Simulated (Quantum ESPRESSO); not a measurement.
# Collinear magnetic orders of Mn3As2 with Quantum ESPRESSO, part 2 of 2

Does Mn3As2 prefer parallel or opposed moments, or none?

Quantum ESPRESSO 7.5; PBE; plane waves with GBRV 1.5 PBE potentials, no spin-orbit coupling.

So far, absolute magnetization (μB): step 2 (run 1, typed as ferro ++++++) 17.3.

## 3. Run 2, typed as antiferro ++−−+−

File pw.in:

```
&CONTROL
  calculation = 'scf'
  prefix = 'pwscf'
  outdir = './tmp'
  pseudo_dir = './pseudo'
  disk_io = 'nowf'
/
&SYSTEM
  ibrav = 0
  celldm(1) = 8
  nat = 10
  ntyp = 3
  ecutwfc = 40
  ecutrho = 280
  nbnd = 70
  occupations = 'smearing'
  smearing = 'fd'
  degauss = 0.00367493
  nspin = 2
  starting_magnetization(1) = 0.2333
  starting_magnetization(2) = -0.2333
  starting_magnetization(3) = 0
/
&ELECTRONS
  conv_thr = 2d-08
  electron_maxstep = 150
  mixing_beta = 0.3
/
ATOMIC_SPECIES
Mn1    54.9380 mn_pbe_v1.5.uspp.F.UPF
Mn2    54.9380 mn_pbe_v1.5.uspp.F.UPF
As     74.9216 as_pbe_v1.uspp.F.UPF
CELL_PARAMETERS alat
   1.5197302688596   -0.4111708620799    0.0000000000000
   1.5197302688596    0.4111708620799    0.0000000000000
  -1.3676625903164    0.0000000000000    1.5345882405145
ATOMIC_POSITIONS crystal
Mn1     0.3042720000    0.3042720000    0.6737940000
Mn1     0.6957280000    0.6957280000    0.3262060000
Mn2     0.3927880000    0.3927880000    0.0904600000
Mn2     0.6072120000    0.6072120000    0.9095400000
Mn1     0.5000000000    0.5000000000    0.5000000000
Mn2     0.0000000000    0.0000000000    0.0000000000
As      0.0600470000    0.0600470000    0.3449490000
As      0.9399530000    0.9399530000    0.6550510000
As      0.2495390000    0.2495390000    0.1791960000
As      0.7504610000    0.7504610000    0.8208040000
K_POINTS automatic
10 10 6 0 0 0
```

The run is started by

```sh
OMP_NUM_THREADS=1 mpirun -n 4 pw.x -nk 4 -in pw.in > pw.out
```

The log of the run:

```text
[banner, memory and clock lines left out]
Program PWSCF v.7.5 starts

     Message from routine setup:
     using ibrav=0 with symmetry is DISCOURAGED, use correct ibrav instead

     bravais-lattice index     =            0
     lattice parameter (alat)  =       8.0000  a.u.
     unit-cell volume          =     981.9303 (a.u.)^3
     number of atoms/cell      =           10
     number of atomic types    =            3
     number of electrons       =       110.00
     number of Kohn-Sham states=           70
     kinetic-energy cutoff     =      40.0000  Ry
     charge density cutoff     =     280.0000  Ry
     scf convergence threshold =      2.0E-08
     mixing beta               =       0.3000
     number of iterations used =            8  plain     mixing
     Exchange-correlation= SLA  PW   PBE  PBE
                           (   1   4   3   4   0   0   0)

     celldm(1)=   8.000000  celldm(2)=   0.000000  celldm(3)=   0.000000
     celldm(4)=   0.000000  celldm(5)=   0.000000  celldm(6)=   0.000000

     crystal axes: (cart. coord. in units of alat)
               a(1) = (   1.519730  -0.411171   0.000000 )
               a(2) = (   1.519730   0.411171   0.000000 )
               a(3) = (  -1.367663   0.000000   1.534588 )

     reciprocal axes: (cart. coord. in units 2 pi/alat)
               b(1) = (  0.329006 -1.216039  0.293218 )
               b(2) = (  0.329006  1.216039  0.293218 )
               b(3) = ( -0.000000  0.000000  0.651641 )

     PseudoPot. # 1 for Mn read from file:
     mn_pbe_v1.5.uspp.F.UPF
     Pseudo is Ultrasoft + core correction, Zval = 15.0

     PseudoPot. # 2 for Mn read from file:
     mn_pbe_v1.5.uspp.F.UPF
     Pseudo is Ultrasoft + core correction, Zval = 15.0

     PseudoPot. # 3 for As read from file:
     as_pbe_v1.uspp.F.UPF
     Pseudo is Ultrasoft + core correction, Zval =  5.0

     atomic species   valence    mass     pseudopotential
     Mn1              15.00    54.93800     Mn( 1.00)
     Mn2              15.00    54.93800     Mn( 1.00)
     As                5.00    74.92160     As( 1.00)

     Starting magnetic structure
     atomic species   magnetization
     Mn1             0.233
     Mn2            -0.233
     As              0.000

      4 Sym. Ops., with inversion, found

   Cartesian axes

     site n.     atom                  positions (alat units)
         1        Mn1    tau(   1) = (   0.0032999  -0.0000000   1.0339963  )
         2        Mn1    tau(   2) = (   1.6684981  -0.0000000   0.5005919  )
         3        Mn2    tau(   3) = (   1.0701449  -0.0000000   0.1388189  )
         4        Mn2    tau(   4) = (   0.6016531   0.0000000   1.3957694  )
         5        Mn1    tau(   5) = (   0.8358990   0.0000000   0.7672941  )
         6        Mn2    tau(   6) = (   0.0000000   0.0000000   0.0000000  )
         7        As     tau(   7) = (  -0.2892634  -0.0000000   0.5293547  )
         8        As     tau(   8) = (   1.9610613  -0.0000000   1.0052336  )
         9        As     tau(   9) = (   0.5133843  -0.0000000   0.2749921  )
        10        As     tau(  10) = (   1.1584137   0.0000000   1.2595962  )

     number of k points=   172  Fermi-Dirac smearing, width (Ry)=  0.0037

     Number of k-points >= 100: set verbosity='high' to print them.

     Dense  grid:    77735 G-vectors     FFT dimensions: (  72,  72,  90)

     Smooth grid:    33617 G-vectors     FFT dimensions: (  54,  54,  72)

     Check: negative core charge=   -0.000033
     Generating pointlists ...
     new r_m :   0.2406 (alat units)  1.9249 (a.u.) for type    1
     new r_m :   0.2364 (alat units)  1.8915 (a.u.) for type    2
     new r_m :   0.2364 (alat units)  1.8915 (a.u.) for type    3

     Initial potential from superposition of free atoms

     starting charge     106.9985, renormalised to     110.0000
     Starting wfcs are   94 randomized atomic wfcs

     Self-consistent Calculation

     iteration #  1     ecut=    40.00 Ry     beta= 0.30
     Davidson diagonalization with overlap
     ethr =  1.00E-02,  avg # of iterations =  2.2

     total energy              =   -1426.80798695 Ry
     estimated scf accuracy    <       6.59770864 Ry

     total magnetization       =     0.95 Bohr mag/cell
     absolute magnetization    =    16.59 Bohr mag/cell

     iteration #  2     ecut=    40.00 Ry     beta= 0.30
     Davidson diagonalization with overlap
     ethr =  6.00E-03,  avg # of iterations =  3.3

     total energy              =   -1426.00745104 Ry
     estimated scf accuracy    <      17.45958085 Ry

     total magnetization       =    -1.74 Bohr mag/cell
     absolute magnetization    =    14.00 Bohr mag/cell

     [... further iterations left out ...]

     iteration # 27     ecut=    40.00 Ry     beta= 0.30
     Davidson diagonalization with overlap
     ethr =  2.92E-11,  avg # of iterations =  2.5

     negative rho (up, down):  0.000E+00 1.397E-05

     total energy              =   -1428.45571660 Ry
     estimated scf accuracy    <       0.00000006 Ry

     total magnetization       =     2.63 Bohr mag/cell
     absolute magnetization    =    17.12 Bohr mag/cell

     iteration # 28     ecut=    40.00 Ry     beta= 0.30
     Davidson diagonalization with overlap
     ethr =  2.92E-11,  avg # of iterations =  4.0

     negative rho (up, down):  0.000E+00 1.400E-05

     Magnetic moment per site  (integrated on atomic sphere of radius R)
     atom   1 (R=0.241)  charge= 13.2069  magn=  2.8910
     atom   2 (R=0.241)  charge= 13.2069  magn=  2.8910
     atom   3 (R=0.236)  charge= 13.1853  magn= -2.2846
     atom   4 (R=0.236)  charge= 13.1853  magn= -2.2846
     atom   5 (R=0.241)  charge= 13.1716  magn=  3.2526
     atom   6 (R=0.236)  charge= 13.1799  magn= -2.0195
     atom   7 (R=0.236)  charge=  2.6980  magn= -0.0071
     atom   8 (R=0.236)  charge=  2.6980  magn= -0.0071
     atom   9 (R=0.236)  charge=  2.7166  magn=  0.0040
     atom  10 (R=0.236)  charge=  2.7166  magn=  0.0040

     End of self-consistent calculation

     Number of k-points >= 100: set verbosity='high' to print the bands.

     the Fermi energy is    13.8316 ev

!    total energy              =   -1428.45571663 Ry
     estimated scf accuracy    <       0.00000001 Ry
     smearing contrib. (-TS)   =      -0.00544288 Ry
     internal energy E=F+TS    =   -1428.45027375 Ry

     The total energy is F=E-TS. E is the sum of the following terms:
     one-electron contribution =    -753.05502494 Ry
     hartree contribution      =     428.20036900 Ry
     xc contribution           =    -286.61654781 Ry
     ewald contribution        =    -816.97907000 Ry

     total magnetization       =     2.63 Bohr mag/cell
     absolute magnetization    =    17.12 Bohr mag/cell

     convergence has been achieved in  28 iterations
```

Elapsed: 53 min, on 4 MPI ranks of Arm Neoverse V1, shared host; peak memory 2.4 GiB.

Spin moment in the atom's sphere by atom:

```
atom  spin moment in the atom's sphere (μB)
 Mn1                                   2.89
 Mn2                                   2.89
 Mn3                                  -2.28
 Mn4                                  -2.28
 Mn5                                   3.25
 Mn6                                  -2.02
 As7                                  -0.01
 As8                                  -0.01
 As9                                   0.00
As10                                   0.00
```

This step gave:

```
smearing term TS       : 0.07405 eV
magnetization          : 2.627 μB
absolute magnetization : 17.12 μB
final state            : ferrimagnetic
```

Spin density in the ac plane of the conventional cell at fractional y = 0.000, with atoms of Mn and As within 0.2 Å of it.

Ten even steps from '0' (-3.5 e/Å³) to '9' (5.0 e/Å³), each cell a mean:
```
133444444443334444443312334444444320
334444444444444444443101344444444332
344444444444444444432013444444443333
444444444444444444332233444444444444
444444444444444444333334444444444444
444444444444544444433444444444444444
444444444458754444444444444444444444
444444444589644444444444444444444444
444444444687444444444444444444444444
444444444554444444454444444444444444
444444444444444445775444444444444444
444444444444444458974444444444444444
444444444444444469854444444444444444
444444444444444456444444444444444444
444444444444444444444444466544444444
444444444444444444444444797444444444
444444444444444444444445885444444444
444444444444444444444445654444444444
444444444444443333444444444444444444
444444444444433333444444444444444444
433344444444331123444444444444444444
333344444444310134444444444444444443
123344444443201344444443344444444433
013444444433323344444333334444444431
```
Columns run along a (12.9 Å), rows up along c (8.7 Å), edges of the conventional cell, whose origin can differ from the input's. Atoms in or near the plane, at fractional coordinates: Mn at (0.30, 0.67), Mn at (0.70, 0.33), Mn at (0.39, 0.09), Mn at (0.61, 0.91), Mn at (0.50, 0.50), Mn at (0.00, 0.00), As at (0.06, 0.34), As at (0.94, 0.66), As at (0.25, 0.18), As at (0.75, 0.82).

Valence density in the ac plane of the conventional cell at fractional y = 0.000, with atoms of Mn and As within 0.2 Å of it. It is the smooth field of the valence electrons, not physical close to the nuclei.

Values in e/Å³, 13 rows by 16 columns, each cell a mean:
```
 5  0  0  0  0  1  0  0  0  7 10  0  0  0  1 10
 0  0  0  0  0  0  0  0  1 13  4  0  0  0  1  1
 0  0  0  0  0  1  0  0  1  2  0  1  1  0  0  0
 0  0  0  0  4 11  1  0  0  0  1  0  0  0  0  0
 0  0  0  1 12  6  0  0  0  1  0  0  0  0  1  1
 0  0  0  1  2  0  0  1  9  1  0  0  0  0  0  0
 0  0  0  0  0  0  0 10 10  0  0  0  0  0  0  0
 0  0  0  0  0  0  1  5  1  0  0  4  2  0  0  0
 1  1  0  0  0  0  0  0  0  0  6 14  1  0  0  0
 0  0  0  0  0  1  0  0  0  0  7  4  0  0  0  0
 0  0  0  1  1  1  3  2  0  0  1  0  0  0  0  0
 2  1  0  0  0  3 14  3  0  0  0  0  0  0  0  0
13  1  0  0  0  6  6  0  0  0  1  0  0  0  0  5
```
Columns run along a (12.9 Å), rows up along c (8.7 Å), edges of the conventional cell, whose origin can differ from the input's. Atoms in or near the plane, at fractional coordinates: Mn at (0.30, 0.67), Mn at (0.70, 0.33), Mn at (0.39, 0.09), Mn at (0.61, 0.91), Mn at (0.50, 0.50), Mn at (0.00, 0.00), As at (0.06, 0.34), As at (0.94, 0.66), As at (0.25, 0.18), As at (0.75, 0.82).

## 4. Run 3 (no spin polarisation)

File pw.in:

```
&CONTROL
  calculation = 'scf'
  prefix = 'pwscf'
  outdir = './tmp'
  pseudo_dir = './pseudo'
  disk_io = 'nowf'
/
&SYSTEM
  ibrav = 0
  celldm(1) = 8
  nat = 10
  ntyp = 2
  ecutwfc = 40
  ecutrho = 280
  nbnd = 70
  occupations = 'smearing'
  smearing = 'fd'
  degauss = 0.00367493
/
&ELECTRONS
  conv_thr = 2d-08
  electron_maxstep = 150
  mixing_beta = 0.3
/
ATOMIC_SPECIES
Mn     54.9380 mn_pbe_v1.5.uspp.F.UPF
As     74.9216 as_pbe_v1.uspp.F.UPF
CELL_PARAMETERS alat
   1.5197302688596   -0.4111708620799    0.0000000000000
   1.5197302688596    0.4111708620799    0.0000000000000
  -1.3676625903164    0.0000000000000    1.5345882405145
ATOMIC_POSITIONS crystal
Mn      0.3042720000    0.3042720000    0.6737940000
Mn      0.6957280000    0.6957280000    0.3262060000
Mn      0.3927880000    0.3927880000    0.0904600000
Mn      0.6072120000    0.6072120000    0.9095400000
Mn      0.5000000000    0.5000000000    0.5000000000
Mn      0.0000000000    0.0000000000    0.0000000000
As      0.0600470000    0.0600470000    0.3449490000
As      0.9399530000    0.9399530000    0.6550510000
As      0.2495390000    0.2495390000    0.1791960000
As      0.7504610000    0.7504610000    0.8208040000
K_POINTS automatic
10 10 6 0 0 0
```

The log of the run:

```text
     [... lines left out ...]
Program PWSCF v.7.5 starts
     [... lines left out ...]
     number of atoms/cell      =           10
     [... lines left out ...]
     number of electrons       =       110.00
     number of Kohn-Sham states=           70
     kinetic-energy cutoff     =      40.0000  Ry
     charge density cutoff     =     280.0000  Ry
     scf convergence threshold =      2.0E-08
     [... lines left out ...]
      4 Sym. Ops., with inversion, found
     [... lines left out ...]
     number of k points=   172  Fermi-Dirac smearing, width (Ry)=  0.0037
     [... lines left out ...]
     iteration # 19     ecut=    40.00 Ry     beta= 0.30
     [... lines left out ...]
     the Fermi energy is    13.5531 ev
!    total energy              =   -1428.23886009 Ry
     estimated scf accuracy    <          8.3E-09 Ry
     smearing contrib. (-TS)   =      -0.01251888 Ry
     [... lines left out ...]
     convergence has been achieved in  19 iterations
```

Run time: 17 min. Hardware: 4 MPI ranks; peak memory 1.4 GiB.

Numbers from this step:

| Property | Result |
| --- | --- |
| smearing term TS | 0.1703 eV |
| final state | non-magnetic (no spin polarisation) |

## 5. Energies of the orders

An order is kept where moments of 0.15 μB or more survive with the typed signs; meshes match where a doubled cell samples the same k points as the first cell.

Ferrimagnetic means that a moment over 0.15 μB on a transition or rare-earth metal, induced ones included, opposes the net moment. Orders:

```
               start    final state  typed order kept  energy over the lowest (meV a seeded atom)  largest site moment (μB)  net moment (μB a cell of the first run)  mesh matched  CPU time (s)
        ferro ++++++  ferromagnetic               yes                                       32.05                     3.163                                    15.77           yes         11018
    antiferro ++--+-  ferrimagnetic               yes                                           0                     3.253                                    2.627           yes         12814
no spin polarisation   non-magnetic                 -                                       491.7                         0                                        0           yes          3971
```

## 6. Results

```yaml
lowest_state_found: ferrimagnetic (from antiferro ++--+-)
largest_site_moment: 3.25 μB
next_state_with_moments: ferromagnetic, 32.0 meV a seeded atom higher
state_without_moments: 492 meV a seeded atom higher
```

In words: Forming the moments gains more than four times the spread of the orders, as local moments do. This is the lowest of 3 collinear or spinless starts, no proof of the ground state.

[Logs and program files are shortened in this print: banners, set-up blocks, solver, clock and traceback lines can be left out without a mark of their own.]

[Logs are printed without paths, hosts, clocks, repeated set-up lines and the standing remarks that a program may print on its own settings, such as how far it seeks lower states.]

[Hosts, paths, dates, database ids (printed as entryN), source tags and the programs' standing remarks are cut or masked in the printed files.]

[Where a cell is said to come from a database of computed structures, the database is the Materials Project.]
